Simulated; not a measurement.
# GaS: band edges against volume, part 2 of 4

Aim: follow the gap, extrema and masses of GaS with volume. The cell was relaxed beforehand at this level; its volume lies 1.8 % under that of the starting entry.

DFT PBEsol, scalar-relativistic, plane waves, PAW.

So far: The starting structure; Tighter thresholds; Another volume, V/V0 1.06.

### 4. Band mesh and path, V/V0 1.06

A mesh of 18×18×18 points at fixed density shows where the extrema lie and feeds the interpolation.

File input.yaml:

```yaml
crystal:
  lattice:
    - [1.7912663174, 1.0341880905, 8.4115214461]
    - [-1.7912663174, 1.0341880905, 8.4115214461]
    - [0.0, -2.0683761811, 8.4115214461]
  atoms:
    - { symbol: Ga, position: [0.9517609841, 0.9517609841, 0.9517609841] }
    - { symbol: Ga, position: [0.0482390159, 0.0482390159, 0.0482390159] }
    - { symbol: S, position: [0.242236233, 0.242236233, 0.242236233] }
    - { symbol: S, position: [0.757763767, 0.757763767, 0.757763767] }
kpoints:
  mp_grid: { grid: [9, 9, 9] }
  band_path:
    path:
      - [[0.0, 0.0, 0.0], [0.5, 0.5, 0.5], [0.8232557, 0.1767443, 0.5]]
      - [[0.5, -0.1767443, 0.1767443], [0.5, 0.0, 0.0], [0.0, 0.0, 0.0], [0.33837215, -0.33837215, 0.0]]
      - [[0.66162785, 0.0, 0.33837215], [0.5, 0.0, 0.5], [0.0, 0.0, 0.0]]
    npoints: 8
hamiltonian:
  xc: pbesol
scf:
  occupations: { method: gaussian, width: 0.01 }
  n_extra_bands: 10
output:
  eigenvalues: true
  boltztrap: { nscf_kmesh: [18, 18, 18] }
checkpoint:
  read: start.run
  write: ck
  compress: false
  write_wavefunctions: false
  write_every: 100000
```

Run with:

```console
$ dft run input.yaml --threads 4 --pin off --max-ram 8192MiB --backend cpu --events-out ev --progress --plain --runs-dir out
```

Numbers of over 12 decimals in the logs are rounded to 6 here.

The program printed:

```text
Warning: checkpoint.read: basis.xc_grid differs: saved 2, current 1 (points along each axis for each point of the dense box; where the key is left out runs that use forces, runs that use the stress, dielectric runs by a finite field, finite-displacement phonons, runs of phonons.displacement_patterns under a GGA or a meta-GGA, phonons by method: dfpt, dielectric runs by the response, runs on support functions, runs on [...]
[...]
Crystal: 4 atoms, lattice volume = 93.494 Å³
Basis set: ecut = 420 eV, 1799 PW (Γ), FFT grids on a1−a3, a2−a3, a3
Bands: 29, of which v1, the nominal top of the filled ones, is band 19 counted from 1 (18 counted from 0)
Symmetry: 12 space group operations
[...]
k-points: 85 of 729
[...]
SCF iter   2: F=-9258.797626 eV  HF=-9258.797626 eV  |F-HF|=9.46e-11  |Δ(HF+E_count)|=   5.26e-8  Δρ=4.18e-7  dr2=1.52e-10  ethr=1.00e-12  ⟨swp⟩=5.7  Hψ=8879  notcnv=0
SCF 1 converged in 2 iterations: F = -9258.797626 eV  dr2 = 1.52e-10
[...]
NSCF: frozen V_eff on 59 k-points
[...]
SCF converged after 2 iterations
Free energy (F): -9258.797626 eV
[...]
Internal energy: -9258.797626 eV  (E = F + TS)
E sigma→0 (E₀):  -9258.797626 eV
Fermi energy:    5.960404 eV
[...]
--- Band table (eV; the first three rows and the last of 85) ---
  k-point 0: bands = [... 15 lower, 3.7946, 3.8444, 3.8444, 4.1537, 7.3552, 8.2651, 9.9386, 9.9386, ... 6 higher]
  k-point 1: bands = [... 15 lower, 3.1087, 3.5898, 3.6733, 4.3406, 7.9337, 8.8650, 9.3785, 10.1759, ... 6 higher]
  k-point 2: bands = [... 15 lower, 2.4419, 3.1488, 3.2817, 4.4313, 7.9034, 8.6143, 9.1392, 10.5552, ... 6 higher]
  k-point 84: bands = [... 15 lower, 3.0377, 3.5660, 3.6984, 4.9668, 7.6233, 8.8137, 9.5243, 10.1920, ... 6 higher]
```

Wall time 26 s (4 threads of Arm Neoverse N1, shared host); peak memory 0.87 GiB; 100 s of CPU time.

Electronic bands along the path, in eV, zero at the Fermi level of the run; v1 is the highest filled band, c1 the lowest empty one:

```tsv
point	v4	v3	v2	v1	c1	c2	c3	c4
Γ	-2.17	-2.12	-2.12	-1.81	1.40	2.31	3.98	3.98
halfway	-2.18	-2.10	-2.10	-1.41	1.22	2.28	3.99	3.99
T	-2.19	-2.09	-2.09	-0.99	0.98	2.26	4.01	4.01
halfway	-3.91	-3.44	-3.42	-1.33	2.57	2.70	3.45	4.40
H2	-5.37	-3.26	-3.25	-2.74	1.97	2.18	2.65	5.93
jump to H0	-5.37	-3.26	-3.25	-2.74	1.97	2.18	2.65	5.93
halfway	-4.69	-3.74	-3.41	-2.26	1.76	2.26	2.97	4.14
L	-3.82	-3.51	-3.31	-2.19	1.23	1.59	2.08	4.65
halfway	-3.53	-2.93	-2.78	-1.55	1.79	2.51	3.04	4.65
Γ	-2.17	-2.12	-2.12	-1.81	1.40	2.31	3.98	3.98
halfway	-3.58	-3.54	-3.34	-1.55	2.29	2.61	3.58	4.47
S0	-5.38	-3.27	-3.25	-2.73	2.01	2.14	2.64	5.94
jump to S2	-5.38	-3.27	-3.25	-2.73	2.01	2.14	2.64	5.94
halfway	-4.53	-3.53	-3.52	-2.42	1.54	2.43	2.85	3.83
F	-3.93	-3.54	-3.27	-2.34	1.15	1.61	2.07	4.52
halfway	-3.60	-2.95	-2.76	-1.44	1.62	2.54	3.15	4.62
Γ	-2.17	-2.12	-2.12	-1.81	1.40	2.31	3.98	3.98
```

The path shows a nearly direct (within 0.01 eV) gap of 1.96 eV (valence top between T and H2, conduction bottom at T).

### 5. Curvature at the band edges, V/V0 1.06

The curvature is taken from levels at small steps around each extremum, in 13 directions and at two step lengths.

input.yaml, the sections that differ from step 4:

```yaml
kpoints:
  mp_grid: { grid: [9, 9, 9] }
output:
  eigenvalues: true
  eigenstates:
    kpoints:
      - [-0.5, -0.5, -0.5]
      - [-0.497719289, -0.502280711, -0.5]
      - [-0.498683231, -0.498683231, -0.502633538]
      - [-0.489290118, -0.489290118, -0.489290118]
      - [-0.497456197, -0.50068161, -0.501862193]
      - [-0.49931839, -0.502543803, -0.498137807]
      - [-0.490814264, -0.494039676, -0.49242697]
      - [-0.505960324, -0.509185736, -0.50757303]
      [... 204 more points cut here ...]
# crystal, hamiltonian, scf, checkpoint: as in step 4
```

The program printed:

```text
[...]
Crystal: 4 atoms, lattice volume = 93.494 Å³
Basis set: ecut = 420 eV, 1799 PW (Γ), FFT grids on a1−a3, a2−a3, a3
Bands: 29, of which v1, the nominal top of the filled ones, is band 19 counted from 1 (18 counted from 0)
Symmetry: 12 space group operations
[...]
k-points: 85 of 729
[...]
SCF iter   2: F=-9258.797626 eV  HF=-9258.797626 eV  |F-HF|=9.46e-11  |Δ(HF+E_count)|=   5.26e-8  Δρ=4.18e-7  dr2=1.52e-10  ethr=1.00e-12  ⟨swp⟩=5.7  Hψ=8879  notcnv=0
SCF 1 converged in 2 iterations: F = -9258.797626 eV  dr2 = 1.52e-10
[...]
SCF converged after 2 iterations
Free energy (F): -9258.797626 eV
[...]
Internal energy: -9258.797626 eV  (E = F + TS)
E sigma→0 (E₀):  -9258.797626 eV
Fermi energy:    5.960404 eV
[...]
--- Band table (eV; the first three rows and the last of 85) ---
  k-point 0: bands = [... 15 lower, 3.7946, 3.8444, 3.8444, 4.1537, 7.3552, 8.2651, 9.9386, 9.9386, ... 6 higher]
  k-point 1: bands = [... 15 lower, 3.1087, 3.5898, 3.6733, 4.3406, 7.9337, 8.8650, 9.3785, 10.1759, ... 6 higher]
  k-point 2: bands = [... 15 lower, 2.4419, 3.1488, 3.2817, 4.4313, 7.9034, 8.6143, 9.1392, 10.5552, ... 6 higher]
  k-point 84: bands = [... 15 lower, 3.0377, 3.5660, 3.6984, 4.9668, 7.6233, 8.8137, 9.5243, 10.1920, ... 6 higher]
```

It took 12 s on 4 threads; peak memory 0.51 GiB.

Numbers from this step:

```
gap                             : 1.960 eV
least direct gap at the extrema : 1.969 eV
```

Principal masses from central differences at 0.008 and 0.03 1/Å; none where several bands meet, where no mass tensor could be fitted or where the gap at the point is too small for a parabola. Band extrema:

```tsv
band	point	k1	k2	k3	valleys in the zone	degeneracy	E - E_VBM (eV)	direct gap there (eV)	m1 (m_e)	m2 (m_e)	m3 (m_e)	DOS mass of one valley (m_e)	conductivity mass (m_e)	non-parabolicity (1/eV)
conduction	T	-0.5	-0.5	-0.5	1	1	1.96	1.969	0.19	0.19	0.372	0.237	0.227	-
conduction	F	0	-0.5	-0.5	3	1	2.129	3.482	0.339	0.594	28.3	1.79	0.642	-
conduction	L	0	0	-0.5	3	1	2.212	3.416	0.221	0.652	1.17	0.553	0.433	-
valence	(-0.54,-0.5,-0.46)	0.4555	-0.5	-0.4555	6	1	0	2.359	-	-	-	-	-	-
```

Cartesian directions of the cell. Directional masses, by row:

```tsv
band	point	branch from the edge	offset from the edge (eV)	m along 100 (m_e)	m along 010 (m_e)	m along 001 (m_e)	m along 110 (m_e)	m along 101 (m_e)	m along 011 (m_e)	m along 111 (m_e)
conduction	T	1	0	0.19	0.19	0.372	0.19	0.251	0.251	0.227
conduction	F	1	0	1.08	0.44	0.68	2.35	0.596	0.465	0.785
conduction	L	1	0	0.221	0.867	0.814	0.352	0.347	0.654	0.394
valence	(-0.54,-0.5,-0.46)	1	0	11.5	4.45	0.293	3.63	0.588	0.541	0.769
```

At V/V0 = 1.06 the gap is 1.96 eV, from k = (-0.54, -0.5, -0.46) to T.

### 6. Another volume, V/V0 1.03

The next volume of the series.

The cell differs from the one that the last finished run ended in (a 8.662 → 8.298 Å, b 8.662 → 8.298 Å, c 8.662 → 8.298 Å, α 23.9 → 25.2°, β 23.9 → 25.2°, γ 23.9 → 25.2°).

File input.yaml:

```yaml
crystal:
  lattice:
    - [1.8070769981, 1.0433163913, 8.0310609039]
    - [-1.8070769981, 1.0433163913, 8.0310609039]
    - [0.0, -2.0866327826, 8.0310609039]
  atoms:
    - { symbol: Ga, position: [0.9490128906, 0.9490128906, 0.9490128906] }
    - { symbol: Ga, position: [0.0509871094, 0.0509871094, 0.0509871094] }
    - { symbol: S, position: [0.2369965476, 0.2369965476, 0.2369965476] }
    - { symbol: S, position: [0.7630034524, 0.7630034524, 0.7630034524] }
kpoints:
  mp_grid: { grid: [9, 9, 9] }
hamiltonian:
  xc: pbesol
scf:
  occupations: { method: gaussian, width: 0.02 }
output:
  forces: true
  stress: true
  eigenvalues: true
relax:
  adjacent_minimum: "off"
  f_tol: 0.001
  max_steps: 60
  cell: { stress_tol: 0.02, fix: [volume] }
```

The program printed:

```text
[...]
Crystal: 4 atoms, lattice volume = 90.848 Å³
Basis set: ecut = 420 eV, 1755 PW (Γ), FFT grids on a1−a3, a2−a3, a3, exchange–correlation on 50×50×120 points (8 copies of the dense FFT grid, shifted against one another)
Bands: 23, of which v1, the nominal top of the filled ones, is band 19 counted from 1 (18 counted from 0)
Symmetry: 12 space group operations
[...]
--- Relaxed structure (5 steps of the walk, 5 accepted, 1 SCFs on fresh bases) ---
[...]
cell:  # Å, volume = 90.8483 Å³
    - [1.791103, 1.034094, 8.174952]
    - [-1.791103, 1.034094, 8.174952]
    - [0, -2.068187, 8.174952]
  atoms:
    - { symbol: Ga, position: [0.950367, 0.950367, 0.950367] }
    - { symbol: Ga, position: [0.049633, 0.049633, 0.049633] }
    - { symbol: S, position: [0.239605, 0.239605, 0.239605] }
    - { symbol: S, position: [0.760395, 0.760395, 0.760395] }
[key lines of the parts left out:]
SCF converged after 8 iterations
Free energy (F): -9258.801361 eV
Fermi energy:    6.313425 eV
P = ⅓ Tr σ = -0.2048 GPa (-2.048 kbar)
```

Elapsed: 27 s, on 4 threads; peak memory 0.49 GiB.

Step by step:

```tsv
step	energy less that of the first step (eV)	largest force component (eV/Å)	pressure (GPa)	volume (Å³)
1	0.0000	0.2383	-1.90	90.85
2	-0.0120	0.0487	-0.78	90.85
3	-0.0140	0.0109	-0.22	90.85
4	-0.0141	0.0013	-0.20	90.85
5	-0.0141	0.0000	-0.21	90.85
6*	-0.0141	0.0001	-0.20	90.85
```

Relaxation steps marked * repeat the geometry before them on a plane-wave basis chosen anew for their cell, so energy and pressure can jump there.

The run keeps the 12 symmetry operations that it works with, so distortions that break them were not tested.

```tsv
conventional cell, symmetrised	before	after	change
a (Å)	3.614	3.582	-0.9 %
b (Å)	3.614	3.582	-0.9 %
c (Å)	24.093	24.525	+1.8 %
volume (Å³/atom)	22.71	22.71	+0.0 %
```

The atoms that moved most (Å, as changes of fractional coordinates times the final cell):

```tsv
atom	dx	dy	dz	length
S4	0.000	0.000	-0.064	0.064
S3	0.000	0.000	0.064	0.064
Ga1	0.000	0.000	0.033	0.033
Ga2	0.000	0.000	-0.033	0.033
```

The relaxed structure:

```cif
data_structure
_symmetry_space_group_name_H-M 'P 1'
_symmetry_Int_Tables_number 1
_cell_length_a 8.4325
_cell_length_b 8.4325
_cell_length_c 8.4325
_cell_angle_alpha 24.527
_cell_angle_beta 24.527
_cell_angle_gamma 24.527
_cell_volume 90.85
loop_
_atom_site_label
_atom_site_type_symbol
_atom_site_fract_x
_atom_site_fract_y
_atom_site_fract_z
_atom_site_occupancy
Ga1 Ga 0.95037 0.95037 0.95037 1
Ga2 Ga 0.04963 0.04963 0.04963 1
S3 S 0.23960 0.23960 0.23960 1
S4 S 0.76040 0.76040 0.76040 1
```

The relaxation ends with a largest force component of 5.2e-5 eV/Å.

### 7. Bands over the whole zone, V/V0 1.03

File input.yaml:

```yaml
crystal:
  lattice:
    - [1.7911027901, 1.034093678, 8.1749520574]
    - [-1.7911027901, 1.034093678, 8.1749520574]
    - [0.0, -2.068187356, 8.1749520574]
  atoms:
    - { symbol: Ga, position: [0.9503668565, 0.9503668565, 0.9503668565] }
    - { symbol: Ga, position: [0.0496331435, 0.0496331435, 0.0496331435] }
    - { symbol: S, position: [0.2396045738, 0.2396045738, 0.2396045738] }
    - { symbol: S, position: [0.7603954262, 0.7603954262, 0.7603954262] }
kpoints:
  mp_grid: { grid: [9, 9, 9] }
  band_path:
    path:
      - [[0.0, 0.0, 0.0], [0.5, 0.5, 0.5], [0.82266595, 0.17733405, 0.5]]
      - [[0.5, -0.17733405, 0.17733405], [0.5, 0.0, 0.0], [0.0, 0.0, 0.0], [0.33866703, -0.33866703, 0.0]]
      - [[0.66133297, 0.0, 0.33866703], [0.5, 0.0, 0.5], [0.0, 0.0, 0.0]]
    npoints: 8
hamiltonian:
  xc: pbesol
scf:
  occupations: { method: gaussian, width: 0.01 }
  n_extra_bands: 10
output:
  eigenvalues: true
  boltztrap: { nscf_kmesh: [18, 18, 18] }
checkpoint:
  read: start.run
  write: ck
  compress: false
  write_wavefunctions: false
  write_every: 100000
```

The program printed:

```text
[...]
Crystal: 4 atoms, lattice volume = 90.848 Å³
Basis set: ecut = 420 eV, 1767 PW (Γ), FFT grids on a1−a3, a2−a3, a3
Bands: 29, of which v1, the nominal top of the filled ones, is band 19 counted from 1 (18 counted from 0)
Symmetry: 12 space group operations
[...]
k-points: 85 of 729
[...]
--- Band table (eV; the first three rows and the last of 85) ---
  k-point 0: bands = [... 15 lower, 4.1161, 4.1499, 4.1499, 4.3813, 7.7189, 8.5979, 10.2441, 10.2441, ... 6 higher]
  k-point 1: bands = [... 15 lower, 3.4436, 3.9114, 3.9783, 4.5994, 8.2805, 9.1951, 9.6929, 10.4844, ... 6 higher]
  k-point 2: bands = [... 15 lower, 2.8350, 3.4717, 3.5844, 4.7138, 8.2274, 8.9287, 9.4486, 10.8745, ... 6 higher]
  k-point 84: bands = [... 15 lower, 3.3520, 3.8714, 4.0200, 5.3724, 7.9304, 9.1128, 9.8557, 10.5111, ... 6 higher]
[key lines of the parts left out:]
SCF converged after 2 iterations
Free energy (F): -9258.801419 eV
Fermi energy:    6.313339 eV
```

Elapsed: 23 s, on 4 threads; peak memory 0.85 GiB; 92 s of CPU time.

### 8. Curvature at the band edges, V/V0 1.03

input.yaml, the sections that differ from step 7:

```yaml
kpoints:
  mp_grid: { grid: [9, 9, 9] }
output:
  eigenvalues: true
  eigenstates:
    kpoints:
      - [-0.5, -0.5, -0.5]
      - [-0.497719497, -0.502280503, -0.5]
      - [-0.498683351, -0.498683351, -0.502633298]
      - [-0.489591328, -0.489591328, -0.489591328]
      - [-0.49745643, -0.500681548, -0.501862023]
      - [-0.499318452, -0.50254357, -0.498137977]
      - [-0.491027398, -0.494252516, -0.492639957]
      - [-0.505747484, -0.508972602, -0.507360043]
      [... 204 more points cut here ...]
# crystal, hamiltonian, scf, checkpoint: as in step 7
```

The program printed:

```text
[...]
Crystal: 4 atoms, lattice volume = 90.848 Å³
Basis set: ecut = 420 eV, 1767 PW (Γ), FFT grids on a1−a3, a2−a3, a3
Bands: 29, of which v1, the nominal top of the filled ones, is band 19 counted from 1 (18 counted from 0)
Symmetry: 12 space group operations
[...]
k-points: 85 of 729
[...]
--- Band table (eV; the first three rows and the last of 85) ---
  k-point 0: bands = [... 15 lower, 4.1161, 4.1499, 4.1499, 4.3813, 7.7189, 8.5979, 10.2441, 10.2441, ... 6 higher]
  k-point 1: bands = [... 15 lower, 3.4436, 3.9114, 3.9783, 4.5994, 8.2805, 9.1951, 9.6929, 10.4844, ... 6 higher]
  k-point 2: bands = [... 15 lower, 2.8350, 3.4717, 3.5844, 4.7138, 8.2274, 8.9287, 9.4486, 10.8745, ... 6 higher]
  k-point 84: bands = [... 15 lower, 3.3520, 3.8714, 4.0200, 5.3724, 7.9304, 9.1128, 9.8557, 10.5111, ... 6 higher]
[key lines of the parts left out:]
SCF converged after 2 iterations
Free energy (F): -9258.801419 eV
Fermi energy:    6.313339 eV
```

Wall time 11 s (4 threads); peak memory 0.51 GiB.

At V/V0 = 1.03 the gap is 1.83 eV, from T to T, against 1.96 eV (k = (-0.54, -0.5, -0.46) to T) at 1.06.

### 9. Another volume, V/V0 0.97

The next volume of the series.

The cell differs from the one that the last finished run ended in (a 8.433 → 8.133 Å, b 8.433 → 8.133 Å, c 8.433 → 8.133 Å, α 24.5 → 25.2°, β 24.5 → 25.2°, γ 24.5 → 25.2°).

File input.yaml:

```yaml
crystal:
  lattice:
    - [1.7712838426, 1.0226512033, 7.8719879856]
    - [-1.7712838426, 1.0226512033, 7.8719879856]
    - [0.0, -2.0453024067, 7.8719879856]
  atoms:
    - { symbol: Ga, position: [0.9490128906, 0.9490128906, 0.9490128906] }
    - { symbol: Ga, position: [0.0509871094, 0.0509871094, 0.0509871094] }
    - { symbol: S, position: [0.2369965476, 0.2369965476, 0.2369965476] }
    - { symbol: S, position: [0.7630034524, 0.7630034524, 0.7630034524] }
kpoints:
  mp_grid: { grid: [9, 9, 9] }
hamiltonian:
  xc: pbesol
scf:
  occupations: { method: gaussian, width: 0.02 }
output:
  forces: true
  stress: true
  eigenvalues: true
relax:
  adjacent_minimum: "off"
  f_tol: 0.001
  max_steps: 60
  cell: { stress_tol: 0.02, fix: [volume] }
```

The program printed:

```text
[...]
Crystal: 4 atoms, lattice volume = 85.556 Å³
Basis set: ecut = 420 eV, 1641 PW (Γ), FFT grids on a1−a3, a2−a3, a3, exchange–correlation on 48×48×120 points (8 copies of the dense FFT grid, shifted against one another)
Bands: 23, of which v1, the nominal top of the filled ones, is band 19 counted from 1 (18 counted from 0)
Symmetry: 12 space group operations
[...]
--- Relaxed structure (5 steps of the walk, 5 accepted, 1 SCFs on fresh bases) ---
[...]
cell:  # Å, volume = 85.5562 Å³
    - [1.784850, 1.030484, 7.752776]
    - [-1.784850, 1.030484, 7.752776]
    - [0, -2.060967, 7.752776]
  atoms:
    - { symbol: Ga, position: [0.947798, 0.947798, 0.947798] }
    - { symbol: Ga, position: [0.052202, 0.052202, 0.052202] }
    - { symbol: S, position: [0.234543, 0.234543, 0.234543] }
    - { symbol: S, position: [0.765457, 0.765457, 0.765457] }
[key lines of the parts left out:]
SCF converged after 7 iterations
Free energy (F): -9258.799744 eV
Fermi energy:    7.118227 eV
P = ⅓ Tr σ = 0.5011 GPa (5.011 kbar)
```

It took 26 s on 4 threads; peak memory 0.48 GiB; 1.7 min of CPU time.

The steps of the relaxation:

```tsv
step	energy less that of the first step (eV)	largest force component (eV/Å)	pressure (GPa)	volume (Å³)
1	0.0000	0.2676	2.24	85.56
2	-0.0129	0.0645	0.98	85.56
3	-0.0143	0.0109	0.52	85.56
4	-0.0143	0.0017	0.50	85.56
5	-0.0143	0.0001	0.50	85.56
6*	-0.0143	0.0001	0.50	85.56
```

Relaxation steps marked * repeat the geometry before them on a plane-wave basis chosen anew for their cell, so energy and pressure can jump there.

The run keeps the 12 symmetry operations that it works with, so distortions that break them were not tested.

```tsv
conventional cell, symmetrised	before	after	change
a (Å)	3.543	3.570	+0.8 %
b (Å)	3.543	3.570	+0.8 %
c (Å)	23.616	23.258	-1.5 %
volume (Å³/atom)	21.39	21.39	-0.0 %
```

The atoms that moved most (Å, as changes of fractional coordinates times the final cell):

```tsv
atom	dx	dy	dz	length
S3	0.000	0.000	-0.057	0.057
S4	0.000	0.000	0.057	0.057
Ga2	0.000	0.000	0.028	0.028
Ga1	0.000	0.000	-0.028	0.028
```

The relaxed structure:

```xyz
4
Lattice="1.7849 1.0305 7.7528 -1.7849 1.0305 7.7528 0.0000 -2.0610 7.7528" Properties=species:S:1:pos:R:3 pbc="T T T"
Ga    0.0000    0.0000   22.0442
Ga    0.0000    0.0000    1.2141
S     0.0000    0.0000    5.4551
S     0.0000    0.0000   17.8033
```

The relaxation ends with a largest force component of 5.2e-5 eV/Å.

### 10. Bands over the whole zone, V/V0 0.97

File input.yaml:

```yaml
crystal:
  lattice:
    - [1.7848501046, 1.0304836883, 7.7527761882]
    - [-1.7848501046, 1.0304836883, 7.7527761882]
    - [0.0, -2.0609673767, 7.7527761882]
  atoms:
    - { symbol: Ga, position: [0.9477975142, 0.9477975142, 0.9477975142] }
    - { symbol: Ga, position: [0.0522024858, 0.0522024858, 0.0522024858] }
    - { symbol: S, position: [0.2345426538, 0.2345426538, 0.2345426538] }
    - { symbol: S, position: [0.7654573462, 0.7654573462, 0.7654573462] }
kpoints:
  mp_grid: { grid: [9, 9, 9] }
  band_path:
    path:
      - [[0.0, 0.0, 0.0], [0.5, 0.5, 0.5], [0.8215552, 0.1784448, 0.5]]
      - [[0.5, -0.1784448, 0.1784448], [0.5, 0.0, 0.0], [0.0, 0.0, 0.0], [0.3392224, -0.3392224, 0.0]]
      - [[0.6607776, 0.0, 0.3392224], [0.5, 0.0, 0.5], [0.0, 0.0, 0.0]]
    npoints: 8
hamiltonian:
  xc: pbesol
scf:
  occupations: { method: gaussian, width: 0.01 }
  n_extra_bands: 10
output:
  eigenvalues: true
  boltztrap: { nscf_kmesh: [18, 18, 18] }
checkpoint:
  read: start.run
  write: ck
  compress: false
  write_wavefunctions: false
  write_every: 100000
```

The program printed:

```text
[...]
Crystal: 4 atoms, lattice volume = 85.556 Å³
Basis set: ecut = 420 eV, 1627 PW (Γ), FFT grids on a1−a3, a2−a3, a3
Bands: 29, of which v1, the nominal top of the filled ones, is band 19 counted from 1 (18 counted from 0)
Symmetry: 12 space group operations
[...]
k-points: 85 of 729
[...]
--- Band table (eV; the first three rows and the last of 85) ---
  k-point 0: bands = [... 15 lower, 4.8155, 4.8406, 4.8406, 4.8791, 8.5787, 9.3938, 10.9265, 10.9265, ... 6 higher]
  k-point 1: bands = [... 15 lower, 4.1926, 4.6177, 4.6558, 5.1785, 9.0967, 9.9769, 10.4021, 11.1768, ... 6 higher]
  k-point 2: bands = [... 15 lower, 3.7089, 4.1848, 4.2424, 5.3401, 8.9584, 9.6349, 10.1552, 11.5975, ... 6 higher]
  k-point 84: bands = [... 15 lower, 4.0467, 4.5333, 4.7443, 6.2595, 8.6747, 9.7946, 10.6110, 11.2411, ... 6 higher]
[key lines of the parts left out:]
SCF converged after 2 iterations
Free energy (F): -9258.799807 eV
Fermi energy:    7.118337 eV
```

Run time: 22 s. Hardware: 4 threads; peak memory 0.82 GiB; 87 s of CPU time.

(Continued in part 3 of 4.)

[Launcher and loader lines and one remark on files are left out of these logs.]

[Logs are printed without paths, hosts, clocks, repeated set-up lines and the standing remarks that a program may print on its own settings, such as how far it seeks lower states.]

[Hosts, paths, dates, database ids (printed as entryN), source tags and the programs' standing remarks are cut or masked in the printed files.]
